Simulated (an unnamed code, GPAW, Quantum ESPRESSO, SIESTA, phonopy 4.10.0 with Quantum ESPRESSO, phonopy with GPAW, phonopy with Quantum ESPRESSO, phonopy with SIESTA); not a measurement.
## Beryllium (P6_3/mmc): bases and programs for finite displacements

Aim: the phonons of Beryllium (P6_3/mmc) from the forces of several programs and bases.

Method: DFT LDA, scalar-relativistic, plane waves, JTH PAW pseudopotentials (first level), in Quantum ESPRESSO 7.5.

## Step 1: Set-up

Symmetry: P6_3/mmc, No. 194, hexagonal system. Conventional cell: a = 2.285 Å, b = 2.285 Å, c = 3.584 Å, α = 90.00°, β = 90.00°, γ = 120.00°. Nearest to Be lie 12 Be at 2.23 to 2.29 Å.

## Step 2: A first look

A cheap run with smearing and empty bands tells whether the crystal has a gap, which sets the smearing width and the k meshes later on.

This step: DFT LDA, scalar-relativistic, plane waves, PAW; PAW set soft_1 (unnamed code).

Contents of input.yaml:

```yaml
crystal:
  lattice:
    - [2.2853, 0.0, 0.0]
    - [-1.14265, 1.9791278553, 0.0]
    - [0.0, 0.0, 3.5842]
  atoms:
    - { symbol: Be, position: [0.3333333333, 0.6666666667, 0.25] }
    - { symbol: Be, position: [0.6666666667, 0.3333333333, 0.75] }
kpoints:
  mp_grid: { grid: [9, 9, 6] }
hamiltonian:
  xc: lda
  pseudopotentials: { kind: paw, paw: { folder: soft_1 }, xc_functional: pbe }
scf:
  occupations: { method: gaussian, width: 0.1 }
output:
  forces: true
  stress: true
  eigenvalues: true
```

The run is started by

```
$ dft run input.yaml --threads 4 --pin off --max-ram 9216MiB --backend cpu --events-out ev --progress --plain --runs-dir out
```

Numbers of over 12 decimals in the logs are rounded to 6 here.

The log of the run:

```text
Engine: dft, x86_64-unknown-linux-gnu
Pseudopotentials: kind: paw
Pseudopotential: Be, paw, valence charge 2, recommended cutoff 420 eV (normal), soft_1/Be.paw
Functional definition: SPW92
  exchange = slater_x
  correlation = pw_c
Crystal: 2 atoms, lattice volume = 16.211 Å³
Basis set: ecut = 420 eV, 311 PW (Γ)
Bands: 6, of which v1, the nominal top of the filled ones, is band 2 counted from 1 (1 counted from 0)
Symmetry: 24 space group operations
Space group: P63/mmc (ITA 194), of the structure as read, at distance tolerance 2.5e-5 Å
k-points: 48 of 486
Non-local potential: Be, projectors of the file, l = 0: 2, l = 1: 2, l = 2: 1
PAW form: soft (Blöchl's): semilocal exchange-correlation on the pseudo side does not see the compensation charge
PAW frozen core: Be, regenerated for the run's functional, and the local potential with it (the file was generated under x = pbe(κ = 0.804, μ = 0.219515), c = pbe(β = 0.066725))
[...]
E_vpaw       = -3.282430  (= ΣTr[D̂ρ^β])
  E_aug_tail   = -0.000001  (compensation charges beyond the density's cutoff)
  E_ewald      = -82.795202
  E_core_change = 0.060574  (= ΣΔE_core)
  E_smearing   = -0.000748  (= −TS)
  E_closure    = -0.000000  (closes the sum)
  Σ components = -176.455641   (vs F -176.455641, Δ=0.00e0)
--- Forces (eV/Å), atoms counted from 1 ---
  atom   1  Be     0.00000000     0.00000000     0.00000000
  atom   2  Be     0.00000000     0.00000000     0.00000000
  max |Σ_I F_I| component: 2.22e-16 eV/Å
--- Stress (GPa, compression-positive) ---
       -7.514512      -0.000000       0.000000
       -0.000000      -7.514512       0.000000
        0.000000       0.000000     -10.039225
  P = ⅓ Tr σ = -8.3561 GPa (-83.561 kbar)
--- Band table (eV; the first three rows and the last of 48) ---
  k-point 0: bands = ["-3.3694", "3.3864", "8.9053", "23.0390", "23.0390", "25.8429"]
  k-point 1: bands = ["-3.1333", "2.2299", "10.6099", "23.2490", "23.2490", "25.7465"]
  k-point 2: bands = ["-2.4253", "0.3592", "14.0947", "22.6353", "23.8339", "23.8339"]
  k-point 47: bands = ["6.5598", "6.5598", "8.0692", "8.0692", "13.8549", "13.8549"]
[key lines of the parts left out:]
SCF converged after 5 iterations
Free energy (F): -176.455641 eV
Fermi energy:    7.393857 eV
```

Elapsed: 2.1 s, on 4 threads of Intel Xeon at 2.70GHz, shared host; peak memory 0.26 GiB; 0.66 s of CPU time.

Worked out from the results:

```yaml
pressure: -8.356 GPa
volume_per_atom: 8.105 Å³
gap_on_the_k_mesh: 0 eV
```

No gap opens on this mesh, so smearing is kept; the start stands at -8.4 GPa.

## Step 3: The level's own cell, Quantum ESPRESSO LDA

A level has its own equilibrium cell, which is sought here; levels that aren't relaxed below take the first one's cell. Plane waves with JTH PAW potentials: the basis doesn't move with the atoms and converges with the cutoff.

This step: DFT LDA, scalar-relativistic, plane waves, JTH PAW pseudopotentials (Quantum ESPRESSO 7.5).

Contents of relax.py:

```python
import os
import numpy as np
from ase.io import read, write
from ase.calculators.espresso import Espresso, EspressoProfile
from ase.constraints import FixSymmetry
from ase.optimize import BFGS
from ase.filters import FrechetCellFilter

def calculator(label):
    return Espresso(profile=EspressoProfile(command='mpirun -n 4 pw.x -nk 4', pseudo_dir=os.path.abspath('pseudo')), directory=label,
                    pseudopotentials={'Be': 'Be.upf'}, kpts=(22, 22, 12),
                    input_data=dict(ecutwfc=68.0, ecutrho=340.0, occupations='smearing', smearing='fd', degauss=0.00735, conv_thr=1e-10,
                                    mixing_beta=0.7, electron_maxstep=200, tprnfor=True, tstress=True))

atoms = read('POSCAR')
atoms.set_constraint(FixSymmetry(atoms, symprec=1e-3))
atoms.calc = calculator('relax')
opt = BFGS(FrechetCellFilter(atoms), trajectory='relax.traj')
if not opt.run(fmax=0.002, steps=80):
    raise RuntimeError('relaxation not converged')
print('cell', atoms.cell.cellpar().round(4), 'volume per atom', round(atoms.get_volume() / len(atoms), 4))
```

Contents of POSCAR:

```
Be
 1.0000000000000000
     2.2852999999999999    0.0000000000000000    0.0000000000000000
    -1.1426499999999999    1.9791278553000000    0.0000000000000000
     0.0000000000000000    0.0000000000000000    3.5842000000000001
 Be 
   2
Direct
  0.3333333333000000  0.6666666667000000  0.2500000000000000
  0.6666666667000000  0.3333333333000000  0.7500000000000001
```

The run is started by

```
$ python relax.py
```

The log of the run:

```text
[clock times left out]
Step          Energy          fmax
BFGS:    0     -794.788104        0.443535
BFGS:    1     -794.795121        0.392529
BFGS:    2     -794.817588        0.059613
BFGS:    3     -794.817734        0.034940
BFGS:    4     -794.817771        0.025938
BFGS:    5     -794.817836        0.006330
BFGS:    6     -794.817832        0.001427
cell [  2.226    2.226    3.5177  90.      90.     120.    ] volume per atom 7.5473
```

Step by step:

```tsv
step	energy less that of the first step (eV)	volume (Å³)
1	0.0000	16.21
2	-0.0070	16.07
3	-0.0295	15.04
4	-0.0296	15.09
5	-0.0297	15.10
6	-0.0297	15.10
7	-0.0297	15.09
```

```tsv
conventional cell, symmetrised	before	after	change
a (Å)	2.285	2.226	-2.6 %
b (Å)	2.285	2.226	-2.6 %
c (Å)	3.584	3.518	-1.9 %
volume (Å³/atom)	8.11	7.55	-6.9 %
```

The relaxed structure:

```
CELL_PARAMETERS angstrom
2.22596 0.00000 0.00000
-1.11298 1.92774 0.00000
0.00000 0.00000 3.51767
ATOMIC_POSITIONS crystal
Be 0.33333 0.66667 0.25000
Be 0.66667 0.33333 0.75000
```

Worked out from the results:

* volume per atom: 7.547 Å³

The cutoff is raised for this step, since the stress converges more slowly than the forces and a low one would shrink the cell.

## Step 4: Forces on displaced supercells, Quantum ESPRESSO LDA (own cell)

Moving one atom of a 2×2×2 supercell by 0.02 Å and reading all forces gives a row of force constants; symmetry keeps the number of cells small.

Contents of forces.py:

```python
import os
import numpy as np
from ase.io import read, write
from ase.calculators.espresso import Espresso, EspressoProfile
from glob import glob

def calculator(label):
    return Espresso(profile=EspressoProfile(command='mpirun -n 4 pw.x -nk 4', pseudo_dir=os.path.abspath('pseudo')), directory=label,
                    pseudopotentials={'Be': 'Be.upf'}, kpts=(9, 9, 5),
                    input_data=dict(ecutwfc=50.0, ecutrho=250.0, occupations='smearing', smearing='fd', degauss=0.00735, conv_thr=1e-10,
                                    mixing_beta=0.7, electron_maxstep=200, tprnfor=True, tstress=False))

forces = []
for name in sorted(glob('POSCAR-*')):
    atoms = read(name, format='vasp')
    atoms.calc = calculator(name.replace('POSCAR', 'disp'))
    forces.append(atoms.get_forces())
    print(name, 'energy', round(atoms.get_potential_energy(), 6), 'eV  largest force', round(float(abs(forces[-1]).max()), 5), 'eV/A', flush=True)
np.save('forces.npy', np.array(forces))
```

Contents of POSCAR:

```
Be
 1.0000000000000000
     2.2259569943813444    0.0000000000000000    0.0000000000000000
    -1.1129784971906722    1.9277353048658983    0.0000000000000000
     0.0000000000000000    0.0000000000000000    3.5176710999999998
 Be 
   2
Direct
  0.3333333333333334  0.6666666666666667  0.2500000000000000
  0.6666666666666667  0.3333333333333334  0.7500000000000000
```

Contents of displace.py:

```python
import phonopy
from phonopy.interface.calculator import read_crystal_structure, write_supercells_with_displacements

cell, info = read_crystal_structure('POSCAR', interface_mode='vasp')
ph = phonopy.Phonopy(cell, supercell_matrix=[2, 2, 2], primitive_matrix='P')
ph.generate_displacements(distance=0.02)
write_supercells_with_displacements('vasp', ph.supercell, ph.supercells_with_displacements)
ph.save('phonopy_disp.yaml')
print(len(ph.supercells_with_displacements), 'displaced supercells of', len(ph.supercell), 'atoms')
```

The run is started by

```
$ python displace.py
$ python forces.py
```

The log of the run:

```text
POSCAR-001 energy -6358.321497 eV  largest force 0.16829 eV/A
```

The largest force component is 0.17 eV/Å. The forces are taken at 50 Ry, well under the cutoff of the relaxation, so they carry a larger basis error.

## Step 5: Force constants by phonopy, Quantum ESPRESSO LDA (own cell)

Forces over shifts give the constants, symmetry fills in the rest, and the drift of the forces is removed so that the acoustic modes vanish at Γ. Only wavevectors that fit the supercell are exact.

Contents of phonons.py:

```python
import numpy as np
import phonopy

ph = phonopy.load('phonopy_disp.yaml', produce_fc=False, is_nac=False)
f = np.load('forces.npy')
ph.forces = f - f.mean(axis=1, keepdims=True)
ph.produce_force_constants()
ph.symmetrize_force_constants()
ph.run_mesh([2, 2, 2], is_gamma_center=True)
for q, w, x in zip(ph.mesh.qpoints, ph.mesh.weights, ph.mesh.frequencies):
    print('q', np.round(q, 4), 'weight', w, 'THz', np.round(x, 3))
ph.run_mesh([15, 15, 15], is_gamma_center=True)
ph.run_thermal_properties(temperatures=[100, 300], cutoff_frequency=0.05)
for t, F, S, C in zip(*ph.thermal_properties.thermal_properties):
    print(f'T {t:.0f} K  F {F:.3f} kJ/mol  S {S:.3f} J/K/mol  Cv {C:.3f} J/K/mol')
```

The run is started by

```
$ python phonons.py
```

The log of the run:

```text
q [0. 0. 0.] weight 1 THz [-0.     0.     0.    14.444 14.444 21.457]
q [-0.5  0.   0. ] weight 3 THz [12.688 13.042 17.89  17.982 18.76  19.144]
q [ 0.   0.  -0.5] weight 1 THz [11.073 11.073 11.073 11.073 15.561 15.561]
q [-0.5  0.  -0.5] weight 3 THz [15.403 15.403 16.109 16.109 20.263 20.263]
T 100 K  F 18.783 kJ/mol  S 0.822 J/K/mol  Cv 2.933 J/K/mol
T 300 K  F 17.239 kJ/mol  S 16.958 J/K/mol  Cv 30.208 J/K/mol
```

Worked out from the results:

| Quantity | Value |
| --- | --- |
| share of modes beyond 3i cm⁻¹ on the dense interpolated mesh | 0 |
| lowest frequency on the path | 0 cm⁻¹ |
| highest optical zone-centre mode (no LO-TO term) | 715.7 cm⁻¹ |
| lowest optical zone-centre mode | 481.8 cm⁻¹ |
| lowest mode on the q mesh (acoustic ones at the zone centre apart) | 369.3 cm⁻¹ |

No LO-TO term; unit eigenvectors of the mass-weighted matrix. Modes at Γ:

```tsv
mode	frequency (cm⁻¹)
1	0.0
2	0.0
3	0.0
4	481.8
5	481.8
6	715.7
```

Displacements in mode 4 (481.8 cm⁻¹), the largest set to 1:
```
Be1  1.00  0.72  0.00
Be2 -1.00 -0.72  0.00
```

Displacements in mode 6 (715.7 cm⁻¹), the largest set to 1:
```
Be1  0.00  0.00  1.00
Be2  0.00  0.00 -1.00
```

Frequencies (cm⁻¹) at each irreducible wavevector; negative means imaginary. Frequencies by wavevector:

```tsv
q (fractions)	star	mode 1	mode 2	mode 3	mode 4	mode 5	mode 6
0 0 0	1	0	0	0	481.8	481.8	715.7
-0.5 0 0	3	423.2	435	596.7	599.8	625.8	638.6
0 0 -0.5	1	369.3	369.3	369.3	369.3	519.1	519.1
-0.5 0 -0.5	3	513.8	513.8	537.3	537.3	675.9	675.9
```

Phonopy, no LO-TO term. The phonon branches at the labelled points (cm⁻¹):

```tsv
point	branch 1	branch 2	branch 3	branch 4	branch 5	branch 6
Γ	0	0	0	482	482	716
halfway	273	298	418	545	584	674
M	423	435	597	600	626	639
halfway	461	473	579	606	615	647
K	524	524	537	602	602	660
halfway	311	351	454	569	598	660
Γ	0	0	0	482	482	716
halfway	210	210	286	456	456	666
A	369	369	369	369	519	519
halfway	447	447	475	475	592	592
L	514	514	537	537	676	676
halfway	516	516	565	565	672	672
H	521	521	593	593	667	667
halfway	465	465	498	498	609	609
A	369	369	369	369	519	519
jump to L	514	514	537	537	676	676
halfway	450	482	572	575	642	668
M	423	435	597	600	626	639
jump to H	521	521	593	593	667	667
halfway	523	523	552	634	634	640
K	524	524	537	602	602	660
```

The phonon branches as a text plot (rows in cm⁻¹):

```
    701 |****              *****
    671 |    *      ***   *     *        *********       **  *  *
    641 |     ******   * *       *      *         *       *** **
    611 |    *************             *           *        ** **
    582 |     ** ***  *  **           *      ****   *     ****
    552 |   **      * **  **      * **    ***    **  *   *    ***
    522 |  ** *     *** *  **      *    **********    ****   ****
    492 |**        ** *  *   **   *    ***        **     **
    462 |    *    **   *       **     **           **     **
    432 |       ***    **        *   *              **     **
    403 |      *        ***       * **                *
    373 |   * *                  * *                  ***
    343 |    **          * *      *
    313 |    *            *
    283 |  *                     *
    253 |   *             ***   *
    224 |  **              *
    194 |  *                *
    164 | *                 *   *
    134 |                      *
    104 | *                    *
     75 |*                   *
     45 |*                   *
     15 |                     *
         Γ      M    K        Γ   A       L    H       A|L M|H  K
```

The lowest mode on the 2×2×2 mesh, acoustic ones at Γ apart, lies at 369 cm⁻¹.

## Step 6: Relaxing the cell, GPAW LDA

A level has its own equilibrium cell, which is sought here; levels that aren't relaxed below take the first one's cell. Plane waves don't move with the atoms and converge with the cutoff; the PAW setups add fixed atomic parts.

This step: DFT LDA, scalar-relativistic, plane waves, GPAW PAW setups (GPAW 26.7.0).

Contents of relax.py:

```python
import os
import numpy as np
from ase.io import read, write
from gpaw import GPAW, PW, FermiDirac
from ase.constraints import FixSymmetry
from ase.optimize import BFGS
from ase.filters import FrechetCellFilter

def calculator(label):
    return GPAW(mode=PW(850), xc='LDA', kpts={'size': (22, 22, 12), 'gamma': True}, occupations=FermiDirac(0.1),
                convergence={'forces': 1e-4, 'density': 1e-7}, maxiter=200, txt=label + '.txt')

atoms = read('POSCAR')
atoms.set_constraint(FixSymmetry(atoms, symprec=1e-3))
atoms.calc = calculator('relax')
opt = BFGS(FrechetCellFilter(atoms), trajectory='relax.traj')
if not opt.run(fmax=0.002, steps=80):
    raise RuntimeError('relaxation not converged')
print('cell', atoms.cell.cellpar().round(4), 'volume per atom', round(atoms.get_volume() / len(atoms), 4))
```

POSCAR is that of step 4.

The run is started by

```
$ mpirun -n 4 gpaw python relax.py
```

The log of the run:

```text
[clock times left out]
Step          Energy          fmax
BFGS:    0       -8.392758        0.070970
BFGS:    1       -8.392957        0.060861
BFGS:    2       -8.393550        0.004664
BFGS:    3       -8.393551        0.004534
BFGS:    4       -8.393553        0.001816
cell [  2.2346   2.2346   3.5301  90.      90.     120.    ] volume per atom 7.6329
cell [  2.2346   2.2346   3.5301  90.      90.     120.    ] volume per atom 7.6329
cell [  2.2346   2.2346   3.5301  90.      90.     120.    ] volume per atom 7.6329
cell [  2.2346   2.2346   3.5301  90.      90.     120.    ] volume per atom 7.6329
```

Step by step:

```tsv
step	energy less that of the first step (eV)	volume (Å³)
1	0.0000	15.09
2	-0.0002	15.12
3	-0.0008	15.26
4	-0.0008	15.26
5	-0.0008	15.27
```

```tsv
conventional cell, symmetrised	before	after	change
a (Å)	2.226	2.235	+0.4 %
b (Å)	2.226	2.235	+0.4 %
c (Å)	3.518	3.530	+0.4 %
volume (Å³/atom)	7.55	7.63	+1.1 %
```

The relaxed structure:

```
CELL_PARAMETERS angstrom
2.23462 0.00000 0.00000
-1.11731 1.93524 0.00000
0.00000 0.00000 3.53006
ATOMIC_POSITIONS crystal
Be 0.33333 0.66667 0.25000
Be 0.66667 0.33333 0.75000
```

Worked out from the results:

```
volume per atom : 7.633 Å³
```

Its volume is 1.1 % above that of the first level. The cutoff is raised for this step, since the stress converges more slowly than the forces and a low one would shrink the cell.

## Step 7: Forces on displaced supercells, GPAW LDA (own cell)

Contents of forces.py:

```python
import os
import numpy as np
from ase.io import read, write
from gpaw import GPAW, PW, FermiDirac
from glob import glob
from ase.parallel import parprint, world

def calculator(label):
    return GPAW(mode=PW(650), xc='LDA', kpts={'size': (9, 9, 5), 'gamma': True}, occupations=FermiDirac(0.1),
                convergence={'forces': 1e-4, 'density': 1e-7}, maxiter=200, txt=label + '.txt')

forces = []
for name in sorted(glob('POSCAR-*')):
    atoms = read(name, format='vasp')
    atoms.calc = calculator(name.replace('POSCAR', 'disp'))
    forces.append(atoms.get_forces())
    parprint(name, 'energy', round(atoms.get_potential_energy(), 6), 'eV  largest force', round(float(abs(forces[-1]).max()), 5), 'eV/A', flush=True)
if world.rank == 0:
    np.save('forces.npy', np.array(forces))
```

Contents of POSCAR:

```
Be
 1.0000000000000000
     2.2346197915708590    0.0000000000000000    0.0000000000000000
    -1.1173098957854299    1.9352375072998507    0.0000000000000000
     0.0000000000000000    0.0000000000000000    3.5300581999999996
 Be 
   2
Direct
  0.3333333333333334  0.6666666666666667  0.2500000000000000
  0.6666666666666666  0.3333333333333334  0.7500000000000000
```

displace.py is that of step 4.

The run is started by

```
$ python displace.py
$ mpirun -n 4 gpaw python forces.py
```

The log of the run:

```text
POSCAR-001 energy -67.084379 eV  largest force 0.16443 eV/A
```

Worked out from the results:

- net force left over, by displaced cell: 0 eV/Å

The largest force component is 0.16 eV/Å. The forces are taken at 650 eV, well under the cutoff of the relaxation, so they carry a larger basis error.

(Continued in part 2 of 2.)

[Host names and launcher messages were left out of these logs when they were recorded.]

[Logs are printed without paths, hosts, clocks, repeated set-up lines and the standing remarks that a program may print on its own settings, such as how far it seeks lower states.]

[Hosts, paths, dates, database ids (printed as entryN), source tags and the programs' standing remarks are cut or masked in the printed files.]
